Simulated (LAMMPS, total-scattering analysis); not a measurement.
# From input file to S(Q): liquid mixture of ethanethiol and H2O

The run below follows liquid mixture of ethanethiol and H2O down in temperature and asks what total scattering would show at each stop.

Method: classical molecular dynamics (LAMMPS): MMFF94-type bonds, angles, torsions and radii, charges as in the data file (Halgren, J. Comput. Chem. 17, 490 (1996)) in harmonic and 12-6 forms; SPC/E water (Berendsen, Grigera and Straatsma, J. Phys. Chem. 91, 6269 (1987)). Composition: 63 ethanethiol and 63 H2O; C 16.7, S 8.3, H 66.7, O 8.3 atom %; 756 atoms.

## The run

The step of 1 fs has to resolve the fastest vibration, that of H. Molecules are dropped in at random, pushed apart by a soft potential and run hot for a few ps, which mixes fast species. Water is rigid (SHAKE), so its O–H and H–H peaks are sharper than measured ones.

data.lmp:

```
liquid mixture of ethanethiol and H2O

756 atoms
6 atom types
630 bonds
5 bond types
882 angles
6 angle types
756 dihedrals
4 dihedral types

0 21.27237 xlo xhi
0 21.27237 ylo yhi
0 21.27237 zlo zhi

Masses

1 12.0110  # C
2 32.0600  # S
3 1.0080  # H
4 1.0080  # H
5 15.9990  # O
6 1.0080  # H

Bond Coeffs

1 306.4 1.508
2 208.2 1.805
3 343 1.093
4 288.9 1.341
5 1000 1

Angle Coeffs

1 45.77 110.55
2 37.13 108.84
3 53.47 107.4
4 41.45 109.61
5 67 96.49
6 100 109.47

Dihedral Coeffs

1 1.142 -0.644 0.367 0
2 0.284 -1.386 0.314 0
3 -0.376 -0.133 0.288 0
4 0.229 0.203 0.44 0

Atoms # full

1 1 1 -0.00000 3.7185 3.9677 3.4493 0 0 0
2 1 1 0.23000 3.9498 4.6385 2.1083 0 0 0
3 1 2 -0.41000 4.6916 3.4768 0.9289 0 0 0
4 1 3 -0.00000 3.0373 3.1147 3.3599 0 0 0
5 1 3 -0.00000 3.2675 4.6794 4.1488 0 0 0
6 1 3 -0.00000 4.6575 3.6188 3.8921 0 0 0
[... further atoms, bonds and angles left out ...]
```

The input, in.lmp:

```
# liquid mixture of ethanethiol and H2O
units real
atom_style full
boundary p p p
bond_style harmonic
angle_style harmonic
dihedral_style opls
improper_style harmonic
special_bonds lj 0 0 0.5 coul 0 0 0.75
read_data data.lmp
neigh_modify delay 0 every 1 check yes one 4000
comm_modify cutoff 12.0
timestep 0.5
thermo_style custom step time temp pe press density
thermo_modify norm yes
# push overlapping molecules apart
pair_style soft 2.6
pair_coeff * * 0.0
variable a equal ramp(1,60)
fix ad all adapt 1 pair soft a * * v_a
velocity all create 450 477728 mom yes dist gaussian
fix lim all nve/limit 0.03
fix lan all langevin 450 450 50 477729 zero yes
thermo 1000
run 3000 post no
unfix ad
pair_style lj/cut/coul/long 9.0
pair_modify mix arithmetic tail yes
pair_coeff 1 1 0.0678 3.3680   # C
pair_coeff 2 2 0.2681 3.7370   # S
pair_coeff 3 3 0.0216 2.5400   # H
pair_coeff 4 4 0.0100 1.2000   # H
pair_coeff 5 5 0.1553 3.1660   # O
pair_coeff 6 6 0.0000 1.0000   # H
kspace_style pppm 1.0e-4
thermo 100
minimize 1e-5 1e-3 300 3000
reset_timestep 0
velocity all create 450 477730 mom yes dist gaussian
thermo 1000
run 2000 post no
unfix lim
unfix lan
timestep 1
fix rigidw all shake 1e-5 50 0 b 5 a 6
thermo 1250
fix md all nvt temp 450 450 100
run 5000 post no
unfix md
thermo 1500
fix md all nvt temp 450 420 100
run 3000 post no
unfix md
thermo 4000
fix md all nvt temp 420 420 100
run 8000 post no
unfix md
print "== production at 420 K"
dump d all custom 400 T420.traj id type xu yu zu
dump_modify d sort id format float %.3f
thermo 200
fix md all nvt temp 420 420 100
run 8000 post no
unfix md
undump d
write_dump all custom T420.dump id type xs ys zs modify sort id
thermo 1500
fix md all nvt temp 420 300 100
run 3000 post no
unfix md
thermo 4000
fix md all nvt temp 300 300 100
run 8000 post no
unfix md
print "== production at 300 K"
dump d all custom 400 T300.traj id type xu yu zu
dump_modify d sort id format float %.3f
thermo 200
fix md all nvt temp 300 300 100
run 8000 post no
unfix md
undump d
write_dump all custom T300.dump id type xs ys zs modify sort id
```

```console
$ lmp -in in.lmp -log none -nocite
```

```text
[a thinned log: between the lines shown up to 5 are left out unmarked, longer gaps are marked]
LAMMPS (22 Jul 2025 - Update 4)
Reading data file ...
  orthogonal box = (0 0 0) to (21.27237 21.27237 21.27237)
  756 atoms
  orthogonal box = (0 0 0) to (21.27237 21.27237 21.27237)
  630 bonds
  882 angles
  756 dihedrals
   Step          Time           Temp          PotEng         Press         Density
         0   0              450           -0.11463092     2715.6149      0.87100051
      1000   500            418.0308       0.85668291     9481.4946      0.87100051
      2000   1000           403.77431      0.80355181     11926.578      0.87100051
      3000   1500           438.57991      0.79626425     10302.691      0.87100051
Loop time of 1.13632 s on 1 MPI rank(s) for 3000 steps with 756 atoms
PPPM initialization ...
[... 6 lines left out ...]
      3200   1600           438.57991     -1.5099007      1668.5269      0.87100051
[... 6 lines left out ...]
  Force two-norm initial, final = 1849.8122 32.325544
[... 6 lines left out ...]
   Step          Time           Temp          PotEng         Press         Density
[... 13 lines left out ...]
   Step          Time           Temp          PotEng         Press         Density
== production at 420 K (one thermo line in eight is kept)
   Step          Time           Temp          PotEng         Press         Density
[... 13 lines left out ...]
   Step          Time           Temp          PotEng         Press         Density
     37000   36000          311.01109     -0.93540039     1045.4939      0.87100051
Loop time of 22.2653 s on 1 MPI rank(s) for 8000 steps with 756 atoms
== production at 300 K (one thermo line in eight is kept)
   Step          Time           Temp          PotEng         Press         Density
     37000   36000          311.01109     -0.93540039     1045.409       0.87100051
     38600   37600          303.58928     -0.88021327    -437.77177      0.87100051
     40200   39200          302.61612     -0.91083511    -1079.5328      0.87100051
     41800   40800          311.83594     -0.89662754     2953.31        0.87100051
     43400   42400          277.57517     -0.9327765      1322.7203      0.87100051
     45000   44000          313.51003     -0.92499893     2289.7136      0.87100051
Loop time of 22.1465 s on 1 MPI rank(s) for 8000 steps with 756 atoms
```

It took 2.2 min on 1 thread of Arm Neoverse V1, on a shared host, peak memory 0.15 GiB.

## Analysis

The totals are in Faber–Ziman form. Below 4 Å⁻¹ the partials are summed on the cell's own reciprocal vectors (from 0.29 Å⁻¹) and folded with a Gaussian of σ = 0.07 Å⁻¹; above it they are transforms of g(r) out to 10.6 Å, tapered over the last 40 %. X-rays take neutral-atom form factors, neutrons coherent lengths (C 6.6472, S 2.847, H 6.6681, O 5.8037 fm). Hydrogen is taken as deuterium. G(r) = 4πrρ₀[g(r) − 1] carries the resolution of a Lorch-windowed transform up to 25 Å⁻¹. The patterns are simulated, not measured. Fixed charges and no polarisation: packing, hydrogen bonds, ion pairing where there are ions, and mobility carry the force field's bias. Each stop is averaged over 20 or 21 frames.

```
T (K)   state  density (g/cm³)  first clear X-ray maximum (Å⁻¹)  its height (X-ray)  first clear neutron maximum (Å⁻¹)  its height (neutron)                  held  D over the elements, rough (10⁻⁹ m²/s)
  420  liquid            0.871                             1.52                2.16                               1.43                  1.88  volume, 0.2 GPa mean                                 7.5 (C)
  300  liquid            0.871                             1.52                2.41                               1.47                  1.91  volume, 0.1 GPa mean                                   4 (C)
```

X-ray S(Q):

```csv
Q (Å⁻¹),420 K,300 K
0.8,-0.87,-0.85
1.1,-0.07,-0.08
1.4,1.80,1.81
1.7,1.65,1.74
2.0,1.04,0.94
2.3,0.85,0.77
2.6,0.71,0.70
2.9,0.73,0.77
3.2,0.88,0.91
3.5,1.02,1.03
3.8,1.02,0.81
4.1,0.90,0.88
4.4,0.96,0.94
4.7,1.07,1.12
5.0,1.21,1.27
5.3,1.22,1.18
5.6,0.99,0.98
5.9,0.81,0.84
6.2,0.79,0.75
6.5,0.81,0.80
6.8,0.92,0.93
7.1,1.08,1.07
7.4,1.14,1.16
7.7,1.14,1.15
8.0,1.09,1.10
8.3,1.03,1.02
8.6,0.99,0.96
8.9,0.94,0.94
```

At 300 K the maxima of S(Q), Q in Å⁻¹ (height), are X-ray: 1.52 (2.41), 3.50 (1.03), 5.05 (1.27), 7.50 (1.17); neutron: 1.47 (1.91), 8.04 (1.12), 12.52 (1.08), 18.66 (1.05). Its shells:

| pair | first peak (Å) | g there | first minimum (Å) | g there | neighbours | kind | X-ray weight (f = Z) | neutron weight |
| --- | --- | --- | --- | --- | --- | --- | --- | --- |
| H–O | 1.00 | 46.7 | 1.30 | 0.00 | 0.2 O per H, 2.0 H per O | within molecules | 0.07 | 0.11 |
| C–H | 1.09 | 32.8 | 1.40 | 0.00 | 2.5 H per C, 0.6 C per H | within molecules | 0.10 | 0.25 |
| S–H | 1.34 | 8.5 | 1.72 | 0.00 | 1.0 H per S, 0.1 S per H | within molecules | 0.13 | 0.05 |
| C–C | 1.51 | 28.2 | 1.94 | 0.00 | 1.0 | within molecules | 0.07 | 0.03 |
| H–H | 1.63 | 2.8 | 2.02 | 0.33 | 1.4 | within molecules | 0.03 | 0.50 |
| C–S | 1.81 | 16.7 | 2.32 | 0.00 | 0.5 S per C, 1.0 C per S | within molecules | 0.20 | 0.01 |
| O–O | 2.71 | 12.6 | 5.50 | 2.11 | no clear end of the shell | between molecules | 0.03 | 0.01 |

The tapered transform alone would put 2.17 at the X-ray maximum of 1.52 Å⁻¹, where the reciprocal vectors give 2.41: a cut in r lowers sharp peaks, which is why the direct sum is used there.

**Reading.** From 420 to 300 K the sample stays a liquid at fixed density. Distances within molecules give the sharpest pair functions, and with hydrogen they rule the neutron S(Q) at high Q: H–O 1.00 Å, C–H 1.09 Å, S–H 1.34 Å, C–C 1.51 Å, H–H 1.63 Å and C–S 1.81 Å (first peaks only). On the last frame 68 % of the H on O, N or F point at an acceptor of another molecule or at an anion within hydrogen-bond range (2.35 Å to O, N, F; 2.85 Å to Cl, Br, I).

[Logs are printed without paths, hosts, clocks, repeated set-up lines and the standing remarks that a program may print on its own settings, such as how far it seeks lower states.]
